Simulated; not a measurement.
**The false plateau in GW convergence: H2CClF (P2_1)**

Can the band sum of G0W0 be converged at a fixed screening cutoff? A test on H2CClF (P2_1).

Calculated with an electronic-structure code; G0W0 on PBE, plane waves, PAW; PAW set soft_1.

## Step 1: The starting structure

It takes space group P2_1 (No. 4, monoclinic). The conventional cell has a = 5.021 Å, b = 4.148 Å, c = 6.768 Å, α = 90.00°, β = 108.21°, γ = 90.00°. Nearest to H lie 1 C at 1.09 Å. C has 2 H at 1.09 Å and 1 F at 1.38 Å and 1 Cl at 1.79 Å nearest. Nearest to Cl lie 1 C at 1.79 Å. F has 1 C at 1.38 Å nearest. Farther neighbours and most contacts between anions are not listed.

Geometry: measured cell, ions relaxed with PBE. The runs that relaxed it are not among those shown.

## Step 2: 107 empty bands, screening to 50 eV

G0W0 replaces the xc potential by the self-energy, built once from these orbitals. Only a window of levels is corrected, while the sums run over the empty bands that the input names. This step takes PAW set soft_1 files.

Contents of input.yaml:

```yaml
crystal:
  lattice:
    - [5.0206, 0.0, 0.0]
    - [0.0, 4.1477, 0.0]
    - [-2.1143188253, 0.0, 6.4288463713]
  atoms:
    - { symbol: H, position: [0.2852960594, 0.3914791351, 0.1553943381] }
    - { symbol: H, position: [0.7147039406, 0.8914791351, 0.8446056619] }
    - { symbol: H, position: [0.5707653094, 0.1078566959, 0.2708502709] }
    - { symbol: H, position: [0.4292346906, 0.6078566959, 0.7291497291] }
    - { symbol: C, position: [0.3460283809, 0.1408088981, 0.1943138297] }
    - { symbol: C, position: [0.6539716191, 0.6408088981, 0.8056861703] }
    - { symbol: Cl, position: [0.1663619786, 0.0024810456, 0.3682784982] }
    - { symbol: Cl, position: [0.8336380214, 0.5024810456, 0.6317215018] }
    - { symbol: F, position: [0.264389849, 0.9578742253, 0.0148699962] }
    - { symbol: F, position: [0.735610151, 0.4578742253, 0.9851300038] }
kpoints:
  mp_grid: { grid: [2, 4, 2] }
hamiltonian:
  xc: pbe
  pseudopotentials: { kind: paw, paw: { folder: soft_1 } }
scf:
  occupations: { method: fixed }
gw:
  n_empty_bands: 107
  ecut_chi: 50
  qp_bands: [v3, c3]
  qp_kpoints: band_edges
  screening: { model: contour_deformation }
```

Started as:

```console
dft run input.yaml --threads 2 --pin off --max-ram 92160MiB --backend cuda --events-out ev --progress --plain --runs-dir out --devices 1 --max-vram 13GiB
```

Numbers of over 12 decimals in the logs are rounded to 6 here.

The program printed:

```text
GPUs: using 1 of 1 available (devices: 1).
Engine: dft, x86_64-unknown-linux-gnu
Pseudopotentials: kind: paw
Pseudopotential: H, paw, valence charge 1, recommended cutoff 420 eV (normal), soft_1/H.paw
Pseudopotential: C, paw, valence charge 4, recommended cutoff 420 eV (normal), soft_1/C.paw
Pseudopotential: Cl, paw, valence charge 7, recommended cutoff 420 eV (normal), soft_1/Cl.paw
Pseudopotential: F, paw, valence charge 7, recommended cutoff 420 eV (normal), soft_1/F.paw
Functional definition: PBE
  parameter kappa = 0.804
  parameter beta = 0.066725
  exchange = pbe_x(kappa = kappa, mu = beta*pi^2/3)
  correlation = pbe_c(beta = beta)
device memory: the entry about to start is reckoned to put 1.0 GiB on a device that reports 48.0 GiB free (of which the cap on the GPU budget leaves the run 13.0 GiB)
GPU FFT provider: cuFFT
GPU libraries: cuBLAS 13.8.2, cuFFT 12.4.0, cuSOLVER 12.3.4
Crystal: 10 atoms, lattice volume = 133.874 Å³
Basis set: ecut = 420 eV, 2603 PW (Γ)
Bands: 30, of which v1, the nominal top of the filled ones, is band 20 counted from 1 (19 counted from 0)
Symmetry: 2 space group operations
Space group: P21 (ITA 4), of the structure as read, at distance tolerance 5.1e-5 Å
k-points: 12 of 16 (time reversal used)
Non-local potential: H, projectors of the file, l = 0: 2, l = 1: 1
Non-local potential: C, projectors of the file, l = 0: 2, l = 1: 2, l = 2: 1
Non-local potential: Cl, projectors of the file, l = 0: 2, l = 1: 2, l = 2: 1
Non-local potential: F, projectors of the file, l = 0: 2, l = 1: 2, l = 2: 1
PAW form: soft (Blöchl's): semilocal exchange-correlation on the pseudo side does not see the compensation charge
PAW one-centre angular grid: H, 110 points (default); XC on 64 Gauss nodes
PAW one-centre angular grid: C, 110 points (default); XC on 64 Gauss nodes
PAW one-centre angular grid: Cl, 110 points (default); XC on 64 Gauss nodes
PAW one-centre angular grid: F, 110 points (default); XC on 64 Gauss nodes
Initial density: superposition of atomic densities (chi_scale 0.1, normalization cell, long waves kept (reshape's long-wave potential 0.59 eV rms))
Initial wavefunctions: pseudopotential atomic-orbital guess
GPU buffer pool allocated for 51840 grid points (all kernels)
GPU transforms: local potential and band sums: pruned to the plane-wave sphere, on 36×27×45
Functional: x = pbe(κ = 0.804, μ = 0.219515), c = pbe(β = 0.066725)
SCF iter   1: F=—  HF=-4347.519654 eV  |F-HF|=—  |Δ(HF+E_count)|=         —  Δρ=1.23e-1  dr2=1.88e1  ethr=3.10e-3  ⟨swp⟩=5.0  Hψ=1531  notcnv=0  defer=95
preconditioner: auto → Resta (q_TF=auto, 2.231 Å⁻¹)  ε∞=3.0  [insulator: Δε(μ)=4.340 eV  Ē_g=13.527 eV  n_scr=26 (ndim 8)  ℏωp=19.3 eV  f_vac=0.036  ε∞_Penn≈3.0]
SCF iter   2: F=—  HF=-4342.659390 eV  |F-HF|=—  |Δ(HF+E_count)|=    4.86e0  Δρ=6.18e-2  dr2=2.83e0  ethr=3.10e-3  ⟨swp⟩=3.0  Hψ=817  notcnv=0  defer=95
SCF iter   3: F=—  HF=-4341.820078 eV  |F-HF|=—  |Δ(HF+E_count)|=   8.39e-1  Δρ=2.24e-2  dr2=6.17e-1  ethr=3.10e-3  ⟨swp⟩=2.0  Hψ=743  notcnv=0  defer=76
SCF iter   4: F=—  HF=-4341.602071 eV  |F-HF|=—  |Δ(HF+E_count)|=   2.18e-1  Δρ=3.80e-3  dr2=1.82e-2  ethr=1.54e-3  ⟨swp⟩=2.7  Hψ=652  notcnv=0  defer=96
SCF iter   5: F=—  HF=-4341.606422 eV  |F-HF|=—  |Δ(HF+E_count)|=   4.35e-3  Δρ=1.43e-3  dr2=2.59e-3  ethr=4.54e-5  ⟨swp⟩=2.7  Hψ=552  notcnv=0  defer=96
SCF iter   6: F=—  HF=-4341.607860 eV  |F-HF|=—  |Δ(HF+E_count)|=   1.44e-3  Δρ=3.47e-4  dr2=1.67e-4  ethr=6.47e-6  ⟨swp⟩=2.5  Hψ=538  notcnv=0  defer=96
SCF iter   7: F=—  HF=-4341.607919 eV  |F-HF|=—  |Δ(HF+E_count)|=   5.90e-5  Δρ=7.73e-5  dr2=7.35e-6  ethr=4.17e-7  ⟨swp⟩=2.8  Hψ=582  notcnv=0  defer=96
SCF iter   8: F=—  HF=-4341.607932 eV  |F-HF|=—  |Δ(HF+E_count)|=   1.28e-5  Δρ=1.44e-5  dr2=3.09e-7  ethr=1.84e-8  ⟨swp⟩=2.0  Hψ=540  notcnv=0  defer=73
SCF iter   9: F=-4341.607932 eV  HF=-4341.607932 eV  |F-HF|=2.15e-8  |Δ(HF+E_count)|=   5.81e-7  Δρ=2.59e-6  dr2=1.09e-8  ethr=2.50e-10  ⟨swp⟩=12.8  Hψ=1916  notcnv=0
SCF 1 converged in 9 iterations: F = -4341.607932 eV  dr2 = 1.09e-8
[...]
device memory: the entry about to start is reckoned to put 1.1 GiB (of the 1.1 GiB reckoned in all, the device holds 0.1 GiB already) on a device that reports 47.9 GiB free (of which the cap on the GPU budget leaves the run 12.9 GiB)
NSCF: frozen V_eff on 12 k-points, pencils in batches of 32, up to order 120
[...]
device memory: the entry about to start is reckoned to put 2.8 GiB on a device that reports 47.9 GiB free (of which the cap on the GPU budget leaves the run 13.0 GiB)
NSCF: frozen V_eff on 12 k-points
G₀W₀ screening: q 1/12
[... further progress lines ...]
device memory: the entry about to start is reckoned to put 0.4 GiB on a device that reports 47.8 GiB free (of which the cap on the GPU budget leaves the run 13.0 GiB)
NSCF: frozen V_eff on 1 k-points
device memory: the entry about to start is reckoned to put 0.5 GiB on a device that reports 47.8 GiB free (of which the cap on the GPU budget leaves the run 13.0 GiB)
NSCF: frozen V_eff on 1 k-points
SCF converged after 9 iterations
Free energy (F): -4341.607932 eV
Harris-Foulkes:  -4341.607932 eV  (|F-HF|=2.15e-8)
Internal energy: -4341.607932 eV  (E = F + TS)
E sigma→0 (E₀):  -4341.607932 eV
Fermi energy:    -0.643257 eV
--- Per-component energies (eV) ---
  E_band       = -302.523902
  E_kinetic    = 926.890267
  E_local      = -2731.495691  (includes V_loc(G=0)·N_el)
  E_nonlocal   = 286.047719
  E_hartree    = 986.859867
  E_xc         = -495.776876
  E_vxc        = -588.382539  (∫ρ·V_xc dr)
  E_paw        = -1929.952272  (= ΣΔE_a)
  E_vpaw       = -169.301583  (= ΣTr[D̂ρ^β])
  E_aug_tail   = -0.002855  (compensation charges beyond the density's cutoff)
  E_ewald      = -1384.178092
  E_smearing   = -0.000000  (= −TS)
  E_closure    = 0.000000  (closes the sum)
  Σ components = -4341.607932   (vs F -4341.607932, Δ=0.00e0)
--- Band table (eV; the first three rows and the last of 12) ---
  k-point 0: bands = [... 16 lower, -1.4061, -1.3806, -1.3600, -0.8927, 5.7080, 5.9461, 6.4454, 7.5728, ... 6 higher]
  k-point 1: bands = [... 16 lower, -1.5466, -1.2672, -1.2529, -0.9252, 5.7787, 5.8058, 6.6974, 7.0105, ... 6 higher]
  k-point 2: bands = [... 16 lower, -1.4799, -1.4195, -1.2305, -0.8753, 5.6680, 5.9639, 6.7683, 7.6531, ... 6 higher]
  k-point 11: bands = [... 16 lower, -1.4152, -1.4152, -0.6492, -0.6492, 5.8875, 5.8875, 7.1797, 7.1797, ... 6 higher]
--- G₀W₀: contour deformation, 5 samples at zero and on the imaginary axis and 1 off it, 16 q-points, 107 empty bands' worth ---
  eigenvalues of the whole cell's RPA ε∞ on this k-mesh (on a slab, of 1 + 4πα/V) = 2.0276, 2.0369, 2.3889; static W/v taken at q = 0 is 0.459860
  bands read: the sum over 127 bands ends inside a degenerate multiplet in 4 slots, whose members it reads at an even weight; the widest, k=4: bands 127 to 128 (counted from 1) at 1/2 each
  gw.qp_kpoints: band_edges: 12 of 12 stored k-points solved, in 1 pass; an edge of the gap read off the rows below is read off those points alone
    ik  band        ε_KS         Σx   Σc(E_QP)       V_xc       Z   E_QP_lin       E_QP  E_QP is
     0    18     -1.3806   -21.8595     3.0920   -16.9521  0.8190    -3.2305    -3.1958  root
     0    19     -1.3600   -20.8088     2.9738   -15.9887  0.8199    -3.2432    -3.2063  root
     0    20     -0.8927   -21.1926     2.8947   -16.5461  0.8239    -2.6747    -2.6444  root
     0    21      5.7080    -8.7262    -3.3634   -14.4294  0.8444     8.0941     8.0479  root
     0    22      5.9461    -8.8679    -3.4440   -14.6990  0.8415     8.3837     8.3331  root
     0    23      6.4454    -5.9888    -3.1836   -10.7007  0.8633     7.9906     7.9737  root
     1    18     -1.2672   -21.5176     3.0197   -16.6669  0.8224    -3.1326    -3.0982  root
     1    19     -1.2529   -20.8134     2.9614   -16.0130  0.8209    -3.1280    -3.0918  root
     1    20     -0.9252   -21.3348     2.8844   -16.7385  0.8225    -2.6658    -2.6370  root
     1    21      5.7787    -9.3684    -3.5273   -15.4429  0.8390     8.3840     8.3259  root
     1    22      5.8058    -7.9660    -3.2887   -13.3950  0.8492     7.9834     7.9460  root
     1    23      6.6974    -5.7703    -3.1674   -10.3532  0.8640     8.1273     8.1129  root
     2    18     -1.4195   -21.9762     3.1195   -17.0302  0.8193    -3.2811    -3.2460  root
     2    19     -1.2305   -21.1571     3.0101   -16.2960  0.8220    -3.1175    -3.0815  root
[...]
11    19     -0.6492   -21.9100     3.0124   -17.1229  0.8269    -2.4538    -2.4238  root
    11    20     -0.6492   -21.9100     3.0124   -17.1229  0.8269    -2.4538    -2.4238  root
    11    21      5.8875    -9.3124    -3.4824   -15.2563  0.8404     8.4030     8.3490  root
    11    22      5.8875    -9.3124    -3.4824   -15.2563  0.8404     8.4030     8.3490  root
    11    23      7.1797    -7.0181    -3.4115   -12.4385  0.8539     9.2226     9.1885  root
```

Wall time 9.3 s (1 × NVIDIA H100 80GB HBM3 (shared by 6 runs) with 2 threads of AMD EPYC 7R13 (Zen 3), shared host); peak memory 1.1 GiB; 11 s of CPU time.

This step gave:

```
bands summed                                 : 127
RPA ε∞ on this mesh (eigenvalues)            : 2.028, 2.037, 2.389
plane waves in the screening matrix          : 111
q-points in the mesh                         : 16
G0W0 gap on the mesh                         : 10.03 eV
k of the valence top                         : -0.5, -0.5, -0.5
k of the conduction bottom                   : -0.5, 0, 0
starting gap on the mesh                     : 5.994 eV
Z at the valence top                         : 0.8269
Z at the conduction bottom                   : 0.8454
least direct G0W0 gap on the computed points : 10.04 eV
```

The gap on the mesh goes from 5.99 eV to 10.03 eV, a correction of +4.04 eV. Between the two edge states, bare exchange in place of the xc potential would open the gap by 10.45 eV, and correlation takes back 6.42 eV.

## Step 3: 558 empty bands, screening to 50 eV

input.yaml, as its differences from that of step 2:

```diff
@@ -24,3 +24,3 @@
 gw:
-  n_empty_bands: 107
+  n_empty_bands: 558
   ecut_chi: 50
```

The program printed:

```text
GPUs: using 1 of 1 available (devices: 1).
[...]
GPU FFT provider: cuFFT
GPU libraries: cuBLAS 13.8.2, cuFFT 12.4.0, cuSOLVER 12.3.4
Crystal: 10 atoms, lattice volume = 133.874 Å³
Basis set: ecut = 420 eV, 2603 PW (Γ)
Bands: 30, of which v1, the nominal top of the filled ones, is band 20 counted from 1 (19 counted from 0)
Symmetry: 2 space group operations
[...]
k-points: 12 of 16 (time reversal used)
[...]
1    19     -1.2529   -20.8134     2.8389   -16.0130  0.8209    -3.2561    -3.2144  root
[...]
11    20     -0.6492   -21.9100     2.8736   -17.1229  0.8267    -2.5979    -2.5626  root
    11    21      5.8875    -9.3124    -3.7424   -15.2563  0.8394     8.1311     8.0889  root
    11    22      5.8875    -9.3124    -3.7424   -15.2563  0.8394     8.1311     8.0889  root
    11    23      7.1797    -7.0181    -3.6605   -12.4385  0.8528     8.9649     8.9395  root
[key lines of the parts left out:]
SCF converged after 9 iterations
Free energy (F): -4341.607932 eV
Fermi energy:    -0.643257 eV
```

Elapsed: 20 s, on 1 × NVIDIA H100 80GB HBM3 (shared by 6 runs) with 2 threads; peak memory 1.6 GiB.

Numbers from this step:

* bands summed: 578
* RPA ε∞ on this mesh (eigenvalues): 2.032, 2.041, 2.395
* plane waves in the screening matrix: 111
* G0W0 gap on the mesh: 9.925 eV
* k of the valence top: -0.5, -0.5, -0.5
* k of the conduction bottom: -0.5, 0, 0
* starting gap on the mesh: 5.994 eV
* least direct G0W0 gap on the computed points: 9.932 eV

Against the run with 2×4×2 mesh, 107 empty bands, screening to 50 eV, PAW set soft_1 files, the gap moves by −0.11 eV.

## Step 4: 303 empty bands, screening to 100 eV

Bands and screening cutoff are moved together, since each hides the error of the other.

input.yaml, as its differences from that of step 3:

```diff
@@ -24,4 +24,4 @@
 gw:
-  n_empty_bands: 558
-  ecut_chi: 50
+  n_empty_bands: 303
+  ecut_chi: 100
   qp_bands: [v3, c3]
```

The program printed:

```text
GPUs: using 1 of 1 available (devices: 1).
[...]
GPU FFT provider: cuFFT
GPU libraries: cuBLAS 13.8.2, cuFFT 12.4.0, cuSOLVER 12.3.4
Crystal: 10 atoms, lattice volume = 133.874 Å³
Basis set: ecut = 420 eV, 2603 PW (Γ)
Bands: 30, of which v1, the nominal top of the filled ones, is band 20 counted from 1 (19 counted from 0)
Symmetry: 2 space group operations
[...]
k-points: 12 of 16 (time reversal used)
[...]
1    19     -1.2529   -20.8134     2.6722   -16.0130  0.8133    -3.4306    -3.3811  root
[...]
11    20     -0.6492   -21.9100     2.7203   -17.1229  0.8181    -2.7571    -2.7159  root
    11    21      5.8875    -9.3124    -3.8298   -15.2563  0.8321     8.0392     8.0015  root
    11    22      5.8875    -9.3124    -3.8298   -15.2563  0.8321     8.0392     8.0015  root
    11    23      7.1797    -7.0181    -3.6640   -12.4385  0.8496     8.9608     8.9360  root
[key lines of the parts left out:]
SCF converged after 9 iterations
Free energy (F): -4341.607932 eV
Fermi energy:    -0.643257 eV
```

The job ended after 18 s (1 × NVIDIA H100 80GB HBM3 (shared by 6 runs) with 2 threads; peak memory 1.4 GiB; 24 s of CPU time).

The G0W0 gap on the mesh is 10.001 eV.

## Step 5: 1579 empty bands, screening to 100 eV

input.yaml, as its differences from that of step 4:

```diff
@@ -24,3 +24,3 @@
 gw:
-  n_empty_bands: 303
+  n_empty_bands: 1579
   ecut_chi: 100
```

The program printed:

```text
GPUs: using 1 of 1 available (devices: 1).
[...]
GPU FFT provider: cuFFT
GPU libraries: cuBLAS 13.8.2, cuFFT 12.4.0, cuSOLVER 12.3.4
Crystal: 10 atoms, lattice volume = 133.874 Å³
Basis set: ecut = 420 eV, 2603 PW (Γ)
Bands: 30, of which v1, the nominal top of the filled ones, is band 20 counted from 1 (19 counted from 0)
Symmetry: 2 space group operations
[...]
k-points: 12 of 16 (time reversal used)
[...]
1    19     -1.2529   -20.8134     2.5846   -16.0130  0.8131    -3.5236    -3.4687  root
[...]
11    20     -0.6492   -21.9100     2.6189   -17.1229  0.8179    -2.8635    -2.8174  root
    11    21      5.8875    -9.3124    -3.9700   -15.2563  0.8317     7.8939     7.8613  root
    11    22      5.8875    -9.3124    -3.9700   -15.2563  0.8317     7.8939     7.8613  root
    11    23      7.1797    -7.0181    -3.7897   -12.4385  0.8492     8.8315     8.8103  root
[key lines of the parts left out:]
SCF converged after 9 iterations
Free energy (F): -4341.607932 eV
Fermi energy:    -0.643257 eV
```

Run time: 85 s. Hardware: 1 × NVIDIA H100 80GB HBM3 (shared by 6 runs) with 2 threads; peak memory 3.4 GiB; 2.6 min of CPU time.

The G0W0 gap on the mesh is 9.973 eV.

## Step 6: 107 empty bands, screening to 150 eV

input.yaml, as its differences from that of step 5:

```diff
@@ -24,4 +24,4 @@
 gw:
-  n_empty_bands: 1579
-  ecut_chi: 100
+  n_empty_bands: 107
+  ecut_chi: 150
   qp_bands: [v3, c3]
```

The program printed:

```text
GPUs: using 1 of 1 available (devices: 1).
[...]
GPU FFT provider: cuFFT
GPU libraries: cuBLAS 13.8.2, cuFFT 12.4.0, cuSOLVER 12.3.4
Crystal: 10 atoms, lattice volume = 133.874 Å³
Basis set: ecut = 420 eV, 2603 PW (Γ)
Bands: 30, of which v1, the nominal top of the filled ones, is band 20 counted from 1 (19 counted from 0)
Symmetry: 2 space group operations
[...]
k-points: 12 of 16 (time reversal used)
[...]
1    19     -1.2529   -20.8134     2.8829   -16.0130  0.8131    -3.2095    -3.1703  root
[...]
11    20     -0.6492   -21.9100     2.9478   -17.1229  0.8178    -2.5203    -2.4884  root
    11    21      5.8875    -9.3124    -3.4714   -15.2563  0.8322     8.4134     8.3600  root
    11    22      5.8875    -9.3124    -3.4714   -15.2563  0.8322     8.4134     8.3600  root
    11    23      7.1797    -7.0181    -3.3424   -12.4385  0.8502     9.2933     9.2575  root
[key lines of the parts left out:]
SCF converged after 9 iterations
Free energy (F): -4341.607932 eV
Fermi energy:    -0.643257 eV
```

Wall time 9.4 s (1 × NVIDIA H100 80GB HBM3 (shared by 6 runs) with 2 threads); peak memory 1.5 GiB; 9.7 s of CPU time.

The G0W0 gap on the mesh is 10.101 eV.

(Continued in part 2 of 2.)

[Paths, hosts, dates, memory and timing lines, banners, echoed tables and standing remarks are left out of the program output.]

[Logs are printed without paths, hosts, clocks, repeated set-up lines and the standing remarks that a program may print on its own settings, such as how far it seeks lower states.]

[Runs of the session that timed out or met a known fault of the program may be left out.]

[Cells called generated may have been cut or substituted from an entry of the Crystallography Open Database or the Materials Project.]

[Hosts, paths, dates, database ids (printed as entryN), source tags and the programs' standing remarks are cut or masked in the printed files.]
